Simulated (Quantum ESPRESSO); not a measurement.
# Rh L₃ ELNES/XANES of BRh (P6_3/mmc) from DFT, part 2 of 2

What does one-electron theory with a core hole give for the Rh L₃ edge of BRh (P6_3/mmc)?

Quantum ESPRESSO 7.5; X-ray absorption near-edge structure, plane-wave PAW PBEsol, one-electron final states by a Lanczos continued fraction.

So far. Step 3 (Spectrum without a core hole, Rh atom 1): Main maxima below 30 eV (height): 1.4 eV (1.95), 10.5 eV (0.93) and 27.4 eV (0.63). At an L edge the dipole rule selects empty d (and weakly s) states on the absorber, and the strong line at the onset measures the empty part of its d band. Step 7 (Spectrum with XCH, Rh atom 1): Main maxima below 30 eV (height): 1.4 eV (1.84), 10.2 eV (1.02) and 27.0 eV (0.76). 

## 10. Supercell with HCH, Rh atom 1

The holes are 5.3 Å apart. Half a hole is Slater's transition state, a compromise that weakens the attraction.

Changed against the first core-hole run: core hole from full to half.

scf.in reads:

```
&control
   calculation='scf', prefix='x', pseudo_dir='../pp', outdir='tmp', tprnfor=.true.
/
&system
   ibrav=0, nat=12, ntyp=3, nbnd=74
   ecutwfc=55, ecutrho=560
   occupations='smearing', smearing='mv', degauss=0.015
   tot_charge=0.5
/
&electrons
   conv_thr=1.2e-07, electron_maxstep=120
   mixing_beta=0.5
/
ATOMIC_SPECIES
Rh0 1.0 Rh.pbesol-spn-kjpaw-2phch.UPF
Rh 1.0 Rh.pbesol-spn-kjpaw.UPF
B 1.0 B.pbesol-n-kjpaw.UPF
CELL_PARAMETERS angstrom
  3.37707028 0.00000000 4.09568486
  -1.68853514 2.92462865 4.09568486
  -1.68853514 -2.92462865 4.09568486
ATOMIC_POSITIONS crystal
Rh0  0.08333333 0.41666667 0.75000000
Rh   0.41666667 0.75000000 0.08333333
Rh   0.75000000 0.08333333 0.41666667
Rh   0.58333333 0.25000000 0.91666667
Rh   0.91666667 0.58333333 0.25000000
Rh   0.25000000 0.91666667 0.58333333
B    0.16666667 0.16666667 0.16666667
B    0.50000000 0.50000000 0.50000000
B    0.83333333 0.83333333 0.83333333
B    0.00000000 0.00000000 0.00000000
B    0.33333333 0.33333333 0.33333333
B    0.66666667 0.66666667 0.66666667
K_POINTS automatic
6 6 6 0 0 0
```

On the command line:

```
$ OMP_NUM_THREADS=1 mpirun --oversubscribe --bind-to none -np 4 pw.x -nk 4 -in scf.in > scf.out
```

The job ended after 65 s (4 MPI ranks of Intel Xeon Platinum 8375C at 2.90GHz (Ice Lake), shared host; peak memory 0.38 GiB; 4.3 min of CPU time).

Energy with the hole: -783298.970 eV, cores included.

## 11. Spectrum with HCH, Rh atom 1

Changed against the first core-hole run: core hole from full to half.

xspectra.in reads:

```
&input_xspectra
   calculation='xanes_dipole', edge='L3'
   prefix='x', outdir='tmp', xiabs=1, xe0=19.3643
   xonly_plot=.false., x_save_file='xanes.sav'
   xniter=3000, xcheck_conv=20, xerror=0.005
   xcoordcrys=.false., xepsilon(1)=1, xepsilon(2)=0, xepsilon(3)=0
/
&plot
   xnepoint=501, xemin=-10, xemax=70, terminator=.true., cut_occ_states=.true.
   xgamma=0.4
/
&pseudos
   filecore='../Rh.wfc'
/
&cut_occ
   cut_desmooth=0.1, cut_stepl=0.05, cut_stepu=0.05, cut_ierror=1e-5
/
5 5 5 0 0 0
```

On the command line:

```
$ OMP_NUM_THREADS=1 mpirun --oversubscribe --bind-to none -np 4 xspectra.x -nk 4 -in xspectra.in > xspectra.out
```

Run time: 11 min. Hardware: 4 MPI ranks; peak memory 0.28 GiB.

| E (eV) | first run | this run |
| --- | --- | --- |
| -2.0 | 0.33 | 0.30 |
| -1.0 | 0.63 | 0.53 |
| 0.0 | 1.34 | 1.11 |
| 1.0 | 1.83 | 1.84 |
| 2.0 | 1.81 | 1.90 |
| 3.0 | 1.57 | 1.74 |
| 4.0 | 1.49 | 1.51 |
| 5.0 | 1.40 | 1.49 |
| 6.0 | 1.09 | 1.28 |
| 7.0 | 0.84 | 0.97 |
| 8.0 | 0.78 | 0.77 |
| 9.0 | 0.90 | 0.77 |
| 10.0 | 1.02 | 0.90 |
| 11.0 | 0.96 | 0.94 |
| 12.0 | 0.86 | 0.85 |
| 13.0 | 0.75 | 0.76 |
| 14.0 | 0.66 | 0.65 |
| 15.0 | 0.63 | 0.59 |
| 16.0 | 0.61 | 0.57 |
| 17.0 | 0.58 | 0.55 |
| 18.0 | 0.56 | 0.52 |
| 19.0 | 0.58 | 0.51 |
| 20.0 | 0.63 | 0.54 |
| 21.0 | 0.67 | 0.57 |
| 22.0 | 0.70 | 0.60 |
| 23.0 | 0.72 | 0.62 |
| 24.0 | 0.73 | 0.64 |
| 25.0 | 0.73 | 0.65 |
| 26.0 | 0.75 | 0.65 |
| 27.0 | 0.76 | 0.67 |
| 28.0 | 0.74 | 0.67 |
| 29.0 | 0.70 | 0.64 |
| 30.0 | 0.67 | 0.61 |
| 31.0 | 0.66 | 0.59 |
| 32.0 | 0.67 | 0.59 |

Against the first run the r.m.s. difference is 10 %. The highest intensity below 24 eV goes from 1.4 eV (1.84) to 1.5 eV (1.93).

## 12. What the core hole does

Both curves are counted from their own zero, so only the shift of weight within the empty states shows.

| E (eV) | no hole | XCH |
| --- | --- | --- |
| -2.0 | 0.30 | 0.33 |
| -1.0 | 0.53 | 0.63 |
| 0.0 | 1.11 | 1.34 |
| 1.0 | 1.88 | 1.83 |
| 2.0 | 1.91 | 1.81 |
| 3.0 | 1.74 | 1.57 |
| 4.0 | 1.54 | 1.49 |
| 5.0 | 1.53 | 1.40 |
| 6.0 | 1.31 | 1.09 |
| 7.0 | 1.00 | 0.84 |
| 8.0 | 0.79 | 0.78 |
| 9.0 | 0.79 | 0.90 |
| 10.0 | 0.90 | 1.02 |
| 11.0 | 0.91 | 0.96 |
| 12.0 | 0.82 | 0.86 |
| 13.0 | 0.73 | 0.75 |
| 14.0 | 0.63 | 0.66 |
| 15.0 | 0.58 | 0.63 |
| 16.0 | 0.56 | 0.61 |
| 17.0 | 0.53 | 0.58 |
| 18.0 | 0.50 | 0.56 |
| 19.0 | 0.49 | 0.58 |
| 20.0 | 0.52 | 0.63 |
| 21.0 | 0.55 | 0.67 |
| 22.0 | 0.57 | 0.70 |
| 23.0 | 0.59 | 0.72 |
| 24.0 | 0.60 | 0.73 |
| 25.0 | 0.60 | 0.73 |
| 26.0 | 0.61 | 0.75 |
| 27.0 | 0.63 | 0.76 |
| 28.0 | 0.63 | 0.74 |
| 29.0 | 0.60 | 0.70 |
| 30.0 | 0.57 | 0.67 |
| 31.0 | 0.55 | 0.66 |
| 32.0 | 0.55 | 0.67 |

With each curve scaled to its own mean, the area from −2 to 6 eV with the hole is 10.8 against 11.1, and the centre of weight from −1 to 20 eV moves by +0.3 eV (first and strongest maxima below 20 eV: 1.4 eV (1.95) and 10.5 eV (0.93) without the hole, 1.4 eV (1.84) and 10.2 eV (1.02) with it), a small effect on these measures.

## 13. Runs not followed above

These runs aren't followed: redraws of a spectrum that repeat one shown, runs with a planted fault or a state judged unsound, or a program's part that gave no sound spectrum.

| program | step | status | elapsed |
| --- | --- | --- | --- |
| Quantum ESPRESSO | no core hole, redrawn | converged | 33 s |
| Quantum ESPRESSO | spectrum with XCH, redrawn | converged | 14 s |

## 14. Summary of results

```
absorber and edge             : Rh L₃, atom 1 of the ground-state input (counted from 1)
surroundings                  : 6 B at 2.20 Å (6-fold, site symmetry -6m2)
highest intensity below 24 eV : 1.4 eV above the zero, height 1.84
```

In words: The Rh L₃ edge of atom 1, with 6 B at 2.20 Å (6-fold, site symmetry -6m2), has its highest intensity of the first 24 eV at 1.4 eV above the zero, 1.8 times the mean level of the first 20 eV (Lorentzian half width 1.06 eV up to 4 eV, rising linearly to 1.75 eV at 25 eV (not a setting of the program: the run's 0.4 eV curve was folded afterwards with a further Lorentzian)). With each curve scaled to its own mean, the area from −2 to 6 eV with the hole is 10.8 against 11.1, and the centre of weight from −1 to 20 eV moves by +0.3 eV (first and strongest maxima below 20 eV: 1.4 eV (1.95) and 10.5 eV (0.93) without the hole, 1.4 eV (1.84) and 10.2 eV (1.02) with it), a small effect on these measures. Changing the core hole from full to half alters the shape by 10 % r.m.s., a modest effect on the whole. At the Rh L₃ edge of atom 1 polarisation matters most near 0.4 eV, where the curves differ by 0.7 on this scale. Only the L₃ part is meant: spin–orbit coupling of the core level isn't computed and the L₂ copy isn't added. The holes are only 5.3 Å apart, so the shape is probably not converged with cell size; no larger cell was run here. The structure is a computed Materials Project entry and may be a hypothetical form.

[Logs are printed without paths, hosts, clocks, repeated set-up lines and the standing remarks that a program may print on its own settings, such as how far it seeks lower states.]

[Hosts, paths, dates, database ids (printed as entryN), source tags and the programs' standing remarks are cut or masked in the printed files.]

[Lists of maxima count a maximum above −3 eV only where it reaches 4 % of the highest in the window and stands out from its surroundings by 2 % of it (1.5 % where it reaches 55 %); shoulders and weaker maxima are passed over, and of the rest the first, up to two pre-edge ones and the few strongest are named.]
